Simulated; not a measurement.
**Si_i (6-fold void) in SiO2 (P3_221), charge +1**

Wanted: the geometry of Si_i (6-fold void) at charge +1 in SiO2 (P3_221), and the states that it brings. We take a cell of 72 host atoms with 1 Si put in.

Program: an electronic-structure code. Level of theory: plane-wave PAW DFT, PBEsol; relaxation and single points of a defect supercell at fixed charge in a uniform background. Results are calculated unless marked as measured.

## 1. Set-up

The cell holds 73 atoms: 25 Si and 48 O. Cell: a = 9.896 Å, b = 9.896 Å, c = 10.882 Å, α = 90.0°, β = 90.0°, γ = 120.0°. It derives from SiO2 (space group P3_221). Nearest the centre at fractional (0.463, 0.173, 0.405): Si73 at 0.00 Å, O9 at 2.18 Å, Si3 at 2.18 Å, O17 at 2.19 Å, O40 at 2.19 Å, O23 at 2.19 Å, O7 at 2.37 Å, O43 at 2.63 Å. The cell carries charge +1.

Coordinates:

```xyz
73
Lattice="9.8960 0.0000 0.0000 -4.9480 8.5702 0.0000 0.0000 0.0000 10.8825" Properties=species:S:1:pos:R:3 pbc="T T T"
Si   -1.1637    2.0156    1.8137
Si    1.3103    2.2695    0.0000
Si    2.3274    0.0000    3.6275
O    -1.0931    3.1412    2.9807
O     0.7930    3.6611    4.7945
O     0.3002    1.7678    1.1670
O     1.3809    1.1438    4.2742
O     2.7742    2.5173    0.6467
O     3.2670    0.6239    2.4605
Si   -1.1637    2.0156    7.2550
Si    1.3103    2.2695    5.4412
Si    2.3274    0.0000    9.0687
O    -1.0931    3.1412    8.4220
O     0.7930    3.6611   10.2357
O     0.3002    1.7678    6.6082
O     1.3809    1.1438    9.7155
O     2.7742    2.5173    6.0880
O     3.2670    0.6239    7.9017
Si   -3.6377    6.3007    1.8137
Si   -1.1637    6.5546    0.0000
Si   -0.1466    4.2851    3.6275
O    -3.5671    7.4263    2.9807
O    -1.6810    7.9462    4.7945
O    -2.1738    6.0529    1.1670
O    -1.0931    5.4289    4.2742
O     0.3002    6.8024    0.6467
O     0.7930    4.9090    2.4605
Si   -3.6377    6.3007    7.2550
Si   -1.1637    6.5546    5.4412
Si   -0.1466    4.2851    9.0687
O    -3.5671    7.4263    8.4220
O    -1.6810    7.9462   10.2357
O    -2.1738    6.0529    6.6082
O    -1.0931    5.4289    9.7155
O     0.3002    6.8024    6.0880
O     0.7930    4.9090    7.9017
Si    3.7843    2.0156    1.8137
Si    6.2583    2.2695    0.0000
Si    7.2754    0.0000    3.6275
O     3.8549    3.1412    2.9807
O     5.7410    3.6611    4.7945
O     5.2481    1.7678    1.1670
O     6.3288    1.1438    4.2742
O     7.7221    2.5173    0.6467
O     8.2149    0.6239    2.4605
Si    3.7843    2.0156    7.2550
Si    6.2583    2.2695    5.4412
Si    7.2754    0.0000    9.0687
O     3.8549    3.1412    8.4220
O     5.7410    3.6611   10.2357
O     5.2481    1.7678    6.6082
O     6.3288    1.1438    9.7155
O     7.7221    2.5173    6.0880
O     8.2149    0.6239    7.9017
Si    1.3103    6.3007    1.8137
Si    3.7843    6.5546    0.0000
Si    4.8014    4.2851    3.6275
O     1.3809    7.4263    2.9807
O     3.2670    7.9462    4.7945
O     2.7742    6.0529    1.1670
O     3.8549    5.4289    4.2742
O     5.2481    6.8024    0.6467
O     5.7410    4.9090    2.4605
Si    1.3103    6.3007    7.2550
Si    3.7843    6.5546    5.4412
Si    4.8014    4.2851    9.0687
O     1.3809    7.4263    8.4220
O     3.2670    7.9462   10.2357
O     2.7742    6.0529    6.6082
O     3.8549    5.4289    9.7155
O     5.2481    6.8024    6.0880
O     5.7410    4.9090    7.9017
Si    3.7235    1.4854    4.4089
```

The host's dielectric constants go in as inputs: (2.49, 2.49, 2.52) for the electrons alone, (4.62, 4.62, 4.85) with the ions, from a response run on this crystal (DFPT, PBEsol) at that run's own cell.

The cell's shortest repeat is 9.9 Å.

The total moment is held at 1 μB.

## 2. Relaxation, PBEsol

Each atom starts 0.05 Å or so off its site in a random direction. Forces are taken at one point at (¼, ¼, ¼). The cell holds 1 electron fewer than the neutral one, with a uniform background that keeps it neutral on the whole. The electron count is odd, so at least one spin is unpaired; this run locks the moment at 1 μB.

Input file qp1_M1.relax/input.yaml:

```yaml
crystal:
  lattice:
    - [4.94798667, 0.0, 0.0]
    - [-2.47399333, 4.28508215, 0.0]
    - [0.0, 0.0, 5.44123921]
  atoms:
    - { symbol: Si, position: [0.0, 0.47037431, 0.33333333] }
    - { symbol: Si, position: [0.52962569, 0.52962569, 0.0] }
    - { symbol: Si, position: [0.47037431, 0.0, 0.66666667] }
    - { symbol: O, position: [0.1456078, 0.73306497, 0.54780649] }
    - { symbol: O, position: [0.58745717, 0.8543922, 0.88113982] }
    - { symbol: O, position: [0.26693503, 0.41254283, 0.21447315] }
    - { symbol: O, position: [0.41254283, 0.26693503, 0.78552685] }
    - { symbol: O, position: [0.8543922, 0.58745717, 0.11886018] }
    - { symbol: O, position: [0.73306497, 0.1456078, 0.45219351] }
  supercell: [2, 2, 2]
  defects:
    - { interstitial: { symbol: Si, position: [0.462931, 0.173328, 0.405135] } }
total_charge: 1
basis:
  ecutwfc: 420
  xc_grid: 2
hamiltonian:
  xc: pbesol
kpoints:
  mp_grid: { grid: [1, 1, 1], shift: [0.25, 0.25, 0.25] }
magnetization:
  spin_polarized: true
  initial_magnetization: 1
  spin_locking: { lock_magnetization: hard }
scf:
  occupations: { method: fixed }
  max_iter: 80
output:
  forces: true
  charged_corrections: { epsilon: [2.49, 2.49, 2.52], static_epsilon: [4.62, 4.62, 4.85] }
relax:
  f_tol: 0.02
  max_steps: 80
  random_displacement: { amplitude: 0.05, seed: 8656 }
checkpoint:
  write: "../qp1_M1.relax.run"
  compress: false
  write_wavefunctions: true
  write_every: 100000
```

On the command line:

```console
$ dft run input.yaml --threads 8 --pin off --max-ram 22609MiB --backend cpu --events-out ev --progress --plain --runs-dir out
```

Numbers of over 12 decimals in the logs are rounded to 6 here.

Log:

```text
[... repeated set-up lines and file paths are left out, and long positions are rounded to six places ...]
Engine: dft, aarch64-unknown-linux-gnu
Pseudopotentials: kind: paw
Pseudopotential: Si, paw, valence charge 4, recommended cutoff 420 eV (normal), Si.paw
Pseudopotential: O, paw, valence charge 6, recommended cutoff 420 eV (normal), O.paw
Functional definition: PBEsol
  exchange = pbesol_x
  correlation = pbesol_c
Crystal: 73 atoms, lattice volume = 922.944 Å³
Basis set: ecut = 420 eV, 18049 PW (Γ), exchange–correlation on 144×144×150 points (8 copies of the dense FFT grid, shifted against one another)
Bands: 267, of which v1, the nominal top of the filled ones, is band 194 counted from 1 (193 counted from 0)
Symmetry: 1 space group operations
k-points: 1
Non-local potential: Si, projectors of the file, l = 0: 2, l = 1: 2, l = 2: 2
Non-local potential: O, projectors of the file, l = 0: 2, l = 1: 2, l = 2: 1
PAW form: soft (Blöchl's): semilocal exchange-correlation on the pseudo side does not see the compensation charge
PAW frozen core: Si, regenerated for the run's functional, and the local potential with it (the file was generated under x = pbe(κ = 0.804, μ = 0.219515), c = pbe(β = 0.066725))
PAW frozen core: O, regenerated for the run's functional, and the local potential with it (the file was generated under x = pbe(κ = 0.804, μ = 0.219515), c = pbe(β = 0.066725))
PAW one-centre angular grid: Si, 110 points (default); XC on 64 Gauss nodes
PAW one-centre angular grid: O, 110 points (default); XC on 64 Gauss nodes
Initial density: superposition of atomic densities (chi_scale 0.1, normalization cell, long waves kept (reshape's long-wave potential 0.33 eV rms))
Starting moments: Σ|m| = 1 μB on 73 of 73 sites
Initial wavefunctions: pseudopotential atomic-orbital guess
Functional: x = pbesol(κ = 0.804, μ = 0.123457), c = pbesol(β = 0.046)
SCF iter   1: F=—  HF=-42574.476517 eV  |F-HF|=—  |Δ(HF+E_count)|=         —  Δρ=6.24e-2 (↑6.21e-2 ↓6.24e-2)  dr2=1.32e2  dr2_m=1.52e-1  M=1.000 μB ∫|m|=1.038 μB  β_m=0.30  ethr=3.10e-3  ⟨swp⟩=4.0  Hψ=1740  notcnv=0  defer=142
preconditioner: auto → Resta (q_TF=auto, 2.360 Å⁻¹)  ε∞=3.2  [insulator: Δε(μ)=1.402 eV  Ē_g=14.082 eV  n_scr=212 (ndim 8)  ℏωp=20.9 eV  f_vac=0.005  ε∞_Penn≈3.2]
spin=Collinear: Resta preconditioning applied to the charge; magnetization (m = ρ↑ − ρ↓) channel mixes plain (no charge-response kernel on spin).
SCF iter   2: F=—  HF=-42542.892546 eV  |F-HF|=—  |Δ(HF+E_count)|=    3.16e1  Δρ=2.95e-2 (↑2.95e-2 ↓2.95e-2)  dr2=3.03e1  dr2_m=7.93e-2  M=1.000 μB ∫|m|=1.034 μB  β_m=0.42  ethr=3.10e-3  ⟨swp⟩=3.0  Hψ=949  notcnv=0  defer=143
SCF iter   3: F=—  HF=-42535.543940 eV  |F-HF|=—  |Δ(HF+E_count)|=    7.35e0  Δρ=1.29e-2 (↑1.29e-2 ↓1.27e-2)  dr2=3.16e0  dr2_m=1.51e-2  M=1.000 μB ∫|m|=1.060 μB  β_m=0.68  ethr=3.10e-3  ⟨swp⟩=2.5  Hψ=842  notcnv=0  defer=143
SCF iter   4: F=—  HF=-42535.334848 eV  |F-HF|=—  |Δ(HF+E_count)|=   2.09e-1  Δρ=1.49e-3 (↑1.49e-3 ↓1.44e-3)  dr2=8.46e-2  dr2_m=1.64e-4  M=1.000 μB ∫|m|=1.062 μB  β_m=0.73  ethr=8.16e-4  ⟨swp⟩=4.0  Hψ=870  notcnv=0  defer=143
SCF iter   5: F=—  HF=-42535.378129 eV  |F-HF|=—  |Δ(HF+E_count)|=   4.33e-2  Δρ=8.16e-4 (↑7.75e-4 ↓8.16e-4)  dr2=2.02e-2  dr2_m=3.69e-5  M=1.000 μB ∫|m|=1.061 μB  β_m=0.74  ethr=2.18e-5  ⟨swp⟩=3.0  Hψ=867  notcnv=0  defer=143
SCF iter   6: F=—  HF=-42535.391308 eV  |F-HF|=—  |Δ(HF+E_count)|=   1.32e-2  Δρ=2.96e-4 (↑2.96e-4 ↓2.93e-4)  dr2=2.52e-3  dr2_m=4.31e-6  M=1.000 μB ∫|m|=1.060 μB  β_m=0.79  ethr=5.22e-6  ⟨swp⟩=3.0  Hψ=792  notcnv=0  defer=143
SCF iter   7: F=—  HF=-42535.393328 eV  |F-HF|=—  |Δ(HF+E_count)|=   2.02e-3  Δρ=8.64e-5 (↑8.52e-5 ↓8.64e-5)  dr2=2.33e-4  dr2_m=2.22e-7  M=1.000 μB ∫|m|=1.060 μB  β_m=0.78  ethr=6.50e-7  ⟨swp⟩=2.0  Hψ=858  notcnv=0  defer=143
SCF iter   8: F=—  HF=-42535.393600 eV  |F-HF|=—  |Δ(HF+E_count)|=   2.72e-4  Δρ=4.33e-5 (↑4.33e-5 ↓4.29e-5)  dr2=5.33e-5  dr2_m=9.08e-8  M=1.000 μB ∫|m|=1.060 μB  β_m=0.73  ethr=6.02e-8  ⟨swp⟩=2.0  Hψ=784  notcnv=0  defer=143
SCF iter   9: F=-42535.393647 eV  HF=-42535.393641 eV  |F-HF|=6.68e-6  |Δ(HF+E_count)|=   4.03e-5  Δρ=9.29e-6 (↑9.29e-6 ↓9.24e-6)  dr2=2.96e-6  dr2_m=6.28e-9  M=1.000 μB ∫|m|=1.060 μB  ethr=2.58e-9  ⟨swp⟩=2.5  Hψ=1618  notcnv=0
SCF 1 converged in 9 iterations: F = -42535.393647 eV  dr2 = 2.96e-6
  greatest PAW one-centre occupation: 0.869 electrons in one spin orbital (limit 2), on the O atom at site 6 (counted from 0), in its partial waves of l = 0
relax step   1: F+E_penalty+E_count = -42535.39364726 eV  Δ(F+E_penalty+E_count) = +0.000e0 eV  max|allowed force component| = 5.011e0 eV/Å  Δτ_max = 0.0000 Å  (9 SCF iters, dr2 threshold 1.00e-5 eV, accepted)
[... the SCF cycles and remarks between the steps are left out from here to the last step ...]
relax step   2: F+E_penalty+E_count = -42538.26601141 eV  Δ(F+E_penalty+E_count) = -2.872e0 eV  max|allowed force component| = 3.107e0 eV/Å  Δτ_max = 0.1199 Å  (6 SCF iters, dr2 threshold 1.00e-4 eV, accepted)
relax step   3: F+E_penalty+E_count = -42539.97566305 eV  Δ(F+E_penalty+E_count) = -1.710e0 eV  max|allowed force component| = 1.404e0 eV/Å  Δτ_max = 0.2000 Å  (7 SCF iters, dr2 threshold 1.00e-4 eV, accepted)
relax step   4: F+E_penalty+E_count = -42540.44272205 eV  Δ(F+E_penalty+E_count) = -4.671e-1 eV  max|allowed force component| = 7.287e-1 eV/Å  Δτ_max = 0.2000 Å  (6 SCF iters, dr2 threshold 1.00e-4 eV, accepted)
relax step   5: F+E_penalty+E_count = -42540.27605804 eV  Δ(F+E_penalty+E_count) = +1.667e-1 eV  max|allowed force component| = 1.565e0 eV/Å  Δτ_max = 0.2000 Å  (6 SCF iters, dr2 threshold 1.00e-4 eV, rejected (line search))
relax step   6: F+E_penalty+E_count = -42540.59724207 eV  Δ(F+E_penalty+E_count) = -1.545e-1 eV  max|allowed force component| = 1.594e-1 eV/Å  Δτ_max = 0.0876 Å  (10 SCF iters, accepted)
relax step   7: F+E_penalty+E_count = -42540.60585676 eV  Δ(F+E_penalty+E_count) = -8.615e-3 eV  max|allowed force component| = 2.060e-1 eV/Å  Δτ_max = 0.1000 Å  (8 SCF iters, dr2 threshold 1.59e-6 eV, accepted)
relax step   8: F+E_penalty+E_count = -42540.62740141 eV  Δ(F+E_penalty+E_count) = -2.154e-2 eV  max|allowed force component| = 1.205e-1 eV/Å  Δτ_max = 0.0351 Å  (6 SCF iters, dr2 threshold 2.65e-6 eV, accepted)
relax step   9: F+E_penalty+E_count = -42540.64340505 eV  Δ(F+E_penalty+E_count) = -1.600e-2 eV  max|allowed force component| = 7.905e-2 eV/Å  Δτ_max = 0.0678 Å  (7 SCF iters, dr2 threshold 4.97e-6 eV, accepted)
relax step  10: F+E_penalty+E_count = -42540.64908681 eV  Δ(F+E_penalty+E_count) = -5.682e-3 eV  max|allowed force component| = 5.563e-2 eV/Å  Δτ_max = 0.0428 Å  (7 SCF iters, dr2 threshold 2.14e-6 eV, accepted)
relax step  11: F+E_penalty+E_count = -42540.65051141 eV  Δ(F+E_penalty+E_count) = -1.425e-3 eV  max|allowed force component| = 2.573e-2 eV/Å  Δτ_max = 0.0307 Å  (7 SCF iters, dr2 threshold 1.33e-6 eV, accepted)
SCF iter   1: F=—  HF=-42540.653218 eV  |F-HF|=—  |Δ(HF+E_count)|=         —  Δρ=4.00e-4 (↑4.00e-4 ↓4.00e-4)  dr2=3.53e-3  dr2_m=1.23e-5  M=1.000 μB ∫|m|=1.091 μB  β_m=0.30  ethr=8.74e-6  ⟨swp⟩=5.0  Hψ=1061  notcnv=0  defer=143
SCF iter   2: F=—  HF=-42540.652684 eV  |F-HF|=—  |Δ(HF+E_count)|=   5.34e-4  Δρ=2.90e-4 (↑2.90e-4 ↓2.90e-4)  dr2=1.88e-3  dr2_m=6.47e-6  M=1.000 μB ∫|m|=1.091 μB  β_m=0.65  ethr=9.12e-7  ⟨swp⟩=1.0  Hψ=550  notcnv=0  defer=143
SCF iter   3: F=—  HF=-42540.652150 eV  |F-HF|=—  |Δ(HF+E_count)|=   5.34e-4  Δρ=5.46e-5 (↑5.46e-5 ↓5.43e-5)  dr2=5.93e-5  dr2_m=3.21e-8  M=1.000 μB ∫|m|=1.091 μB  β_m=0.60  ethr=4.86e-7  ⟨swp⟩=2.0  Hψ=725  notcnv=0  defer=137
SCF iter   4: F=—  HF=-42540.650984 eV  |F-HF|=—  |Δ(HF+E_count)|=   1.17e-3  Δρ=2.29e-5 (↑2.29e-5 ↓2.22e-5)  dr2=8.12e-6  dr2_m=1.60e-8  M=1.000 μB ∫|m|=1.091 μB  β_m=0.80  ethr=1.53e-8  ⟨swp⟩=2.0  Hψ=769  notcnv=0  defer=134
SCF iter   5: F=—  HF=-42540.650987 eV  |F-HF|=—  |Δ(HF+E_count)|=   2.28e-6  Δρ=9.14e-6 (↑9.14e-6 ↓9.02e-6)  dr2=1.85e-6  dr2_m=7.23e-10  M=1.000 μB ∫|m|=1.091 μB  β_m=0.70  ethr=2.10e-9  ⟨swp⟩=3.0  Hψ=761  notcnv=0  defer=134
SCF iter   6: F=—  HF=-42540.650986 eV  |F-HF|=—  |Δ(HF+E_count)|=   6.42e-7  Δρ=2.60e-6 (↑2.60e-6 ↓2.54e-6)  dr2=1.75e-7  dr2_m=9.33e-11  M=1.000 μB ∫|m|=1.091 μB  β_m=0.80  ethr=4.77e-10  ⟨swp⟩=2.0  Hψ=787  notcnv=0  defer=134
SCF iter   7: F=-42540.650986 eV  HF=-42540.650986 eV  |F-HF|=5.82e-11  |Δ(HF+E_count)|=   3.40e-8  Δρ=1.13e-6 (↑1.12e-6 ↓1.13e-6)  dr2=3.71e-8  dr2_m=1.65e-11  M=1.000 μB ∫|m|=1.091 μB  ethr=2.58e-11  ⟨swp⟩=4.0  Hψ=1507  notcnv=0
SCF 12 converged in 7 iterations: F = -42540.650986 eV  dr2 = 3.71e-8
relax step  12: F+E_penalty+E_count = -42540.65098602 eV  Δ(F+E_penalty+E_count) = -4.746e-4 eV  max|allowed force component| = 1.972e-2 eV/Å  Δτ_max = 0.0110 Å  (7 SCF iters, accepted)
NSCF: frozen V_eff on 1 k-points
the band table was solved once a step of the walk had ended and its energy, with any forces and stress, was formed, with the checks that follow a solve (2862 applications of the Hamiltonian). They found nothing against the state; [...]
SCF converged after 7 iterations
Stability checked in part: among states of this total moment the steps that led to this state did not find it unstable. No probe was made; neither looks for a lower state of another moment (fixed_total_moment; see scf.lower_state_search)
Magnetization: 1.0000 μB (194.0000 up, 193.0000 down)
Absolute magnetization: 1.0955 μB (∫|ρ↑−ρ↓|, with the PAW one-centre terms)
Spin contamination: 0.0051 ħ² per cell (⟨S²⟩ above its minimum at these occupations)
Per-site moments (μB) at R_I (Å): [(8.91639291097445e-6, 0.666680), (2.5817829114797076e-5, 0.665194), (0.00480147, 0.671738), [... 70 left out ...]
Free energy (F): -42540.650986 eV
Harris-Foulkes:  -42540.650986 eV  (|F-HF|=5.82e-11)
Internal energy: -42540.650986 eV  (E = F + TS)
E sigma→0 (E₀):  -42540.650986 eV
Fermi energy:    5.885751 (↑ 5.885751, ↓ 3.743208) eV
--- Per-component energies (eV) ---
  E_band       = -1640.399549
  E_kinetic    = 9645.969942
  E_local      = -23492.010114  (includes V_loc(G=0)·N_el)
  E_nonlocal   = 2926.433947
  E_hartree    = 8398.607708
  E_xc         = -4883.410394
  E_vxc        = -5684.027280  (∫ρ·V_xc dr)
  E_paw        = -19835.889363  (= ΣΔE_a)
  E_vpaw       = -1834.115692  (= ΣTr[D̂ρ^β])
  E_aug_tail   = 0.123968  (compensation charges beyond the density's cutoff)
  E_ewald      = -15302.959517
  E_core_change = 2.482836  (= ΣΔE_core)
  E_smearing   = -0.000000  (= −TS)
  E_closure    = -0.000000  (closes the sum)
  E_deformation_potential = 11.967645  (in the stress; not in F)
  Σ components = -42540.650986   (vs F -42540.650986, Δ=0.00e0)
--- Forces (eV/Å), atoms counted from 1 ---
  atom   1  Si     0.00372504     0.00488387     0.00194017
  atom   2  Si     0.00624496    -0.00317732    -0.01054600
  atom   3  Si    -0.01093330    -0.00517417     0.01635107
  [... 3 atoms left out ...]
  atom   7  O      0.00289866    -0.00578371    -0.00368698
  [... 1 atom left out ...]
  atom   9  O      0.01286452     0.00589511    -0.01038973
  [... 7 atoms left out ...]
  atom  17  O     -0.00406758     0.00556428     0.00301360
  [... 5 atoms left out ...]
  atom  23  O      0.00769605     0.00102454    -0.00661425
  [... 13 atoms left out ...]
  atom  37  Si    -0.00264663    -0.00727319    -0.01972044
  [... 2 atoms left out ...]
  atom  40  O     -0.00486320    -0.00590323    -0.00060525
  [... 2 atoms left out ...]
  atom  43  O     -0.00406175    -0.01511830     0.00173474
  [... 7 atoms left out ...]
  atom  51  O     -0.00130872    -0.00473232    -0.00215345
  [... 21 atoms left out ...]
  atom  73  Si     0.00480958     0.00249586     0.01876200
  max |Σ_I F_I| component: 4.80e-5 eV/Å
--- Charged-cell corrections in eV (Makov–Payne, q = +1.000 e, ε = [4.620, 4.620, 4.850]) ---
  F (periodic)     = -42540.650986  (uncorrected; the corrections below are reported, never added to it)
  E_corr1          = +0.447357  (monopole, q²α_M/2ε̄L, of the cell on which ε is isotropic)
  F Makov-Payne    = -42540.203629  (F + E_corr1; no measured alignment; for a localised charge, not one spread in a band: unchecked)
  no potential alignment in this run, which stands beside a crystal: run the host's input off dft write-host-input, and read the two finished runs by dft place-levels (neither reads a slab, a wire or a sheet, whose cell leaves a vacuum)
--- Band table (eV) ---
  k-point 0 ↑: bands = ["-17.1136", "-16.8930", "-16.5095", "-16.3464", [... 259 left out ...] "14.1643", "14.2150", "14.2392", "14.2762"]
  k-point 0 ↓: bands = ["-17.0837", "-16.8774", "-16.4921", "-16.3388", [... 259 left out ...] "14.1845", "14.2489", "14.2557", "14.2891"]
--- Relaxed structure (12 steps of the walk, 11 accepted, 0 SCFs on fresh bases) ---
  F+E_penalty+E_count = -42540.65098602 eV   max|allowed force component| = 1.972e-2 eV/Å
  atoms:
    - { symbol: Si, position: [-0.004153, 0.231384, 0.159988] }
    - { symbol: Si, position: [0.269786, 0.278907, -0.006114] }
    - { symbol: Si, position: [0.217734, -0.011072, 0.330001] }
    [... 3 atoms left out ...]
    - { symbol: O, position: [0.179208, 0.111858, 0.402300] }
    [... 1 atom left out ...]
    - { symbol: O, position: [0.333315, 0.065036, 0.207401] }
    [... 7 atoms left out ...]
    - { symbol: O, position: [0.431037, 0.269793, 0.545986] }
    [... 5 atoms left out ...]
    - { symbol: O, position: [0.258197, 0.891249, 0.429401] }
    [... 13 atoms left out ...]
    - { symbol: Si, position: [0.483464, 0.223892, 0.157403] }
    [... 2 atoms left out ...]
    - { symbol: O, position: [0.567624, 0.338214, 0.286556] }
    [... 2 atoms left out ...]
    - { symbol: O, position: [0.740791, 0.132821, 0.403091] }
    [... 7 atoms left out ...]
    - { symbol: O, position: [0.665026, 0.230734, 0.625437] }
    [... 21 atoms left out ...]
    - { symbol: Si, position: [0.499562, 0.182141, 0.416239] }
```

It took 6.7 min on 8 threads of Arm Neoverse V2, shared host; peak memory 2.8 GiB; 23 min of CPU time.

Relaxation path:

```
step  energy less that of the first step (eV)  largest force component (eV/Å)
   1                                   0.0000                          5.0111
   2                                  -2.8724                          3.1071
   3                                  -4.5820                          1.4041
   4                                  -5.0491                          0.7287
   5                                  -4.8824                          1.5649
   6                                  -5.2036                          0.1594
   7                                  -5.2122                          0.2060
   8                                  -5.2338                          0.1205
   9                                  -5.2498                          0.0791
  10                                  -5.2554                          0.0556
  11                                  -5.2569                          0.0257
  12                                  -5.2573                          0.0197
```

Relaxation step 5 was tried and not accepted.

The atoms that moved most (Å, from the sites as typed, ahead of the random displacement, the mean shift of all atoms taken out):

```
atom      dx      dy      dz  length
 O23  -0.170  -0.310  -0.119   0.373
 O43   0.348  -0.007   0.115   0.367
  O9  -0.287  -0.068  -0.201   0.357
Si73   0.322   0.074   0.123   0.353
 O51   0.195   0.208   0.200   0.348
 O17   0.160  -0.207  -0.144   0.299
 O40   0.092  -0.245   0.140   0.296
 O25   0.011  -0.251   0.140   0.288
```

The largest force component ends at 0.0197 eV/Å, within the tolerance of 0.02 eV/Å. The energy fell by 5.26 eV, counted from the randomly displaced start.

Neighbours of Si73 at the end:

```
atom  distance (Å)
 O40         1.947
 O17         1.948
Si47         2.637
 Si3         2.642
 O43         2.669
 O23         2.671
 O51         2.703
  O9         2.703
```

[end of part 1 of 2]

[Logs are printed without paths, hosts, clocks, repeated set-up lines and the standing remarks that a program may print on its own settings, such as how far it seeks lower states.]

[Hosts, paths, dates, database ids (printed as entryN), source tags and the programs' standing remarks are cut or masked in the printed files.]

[A defect's name tells the site on which it was built; relaxed atoms can leave that site.]

[For some hosts the program warned that the k-mesh of the response run may be too coarse for force constants and the static dielectric constant; such warnings are not shown here.]
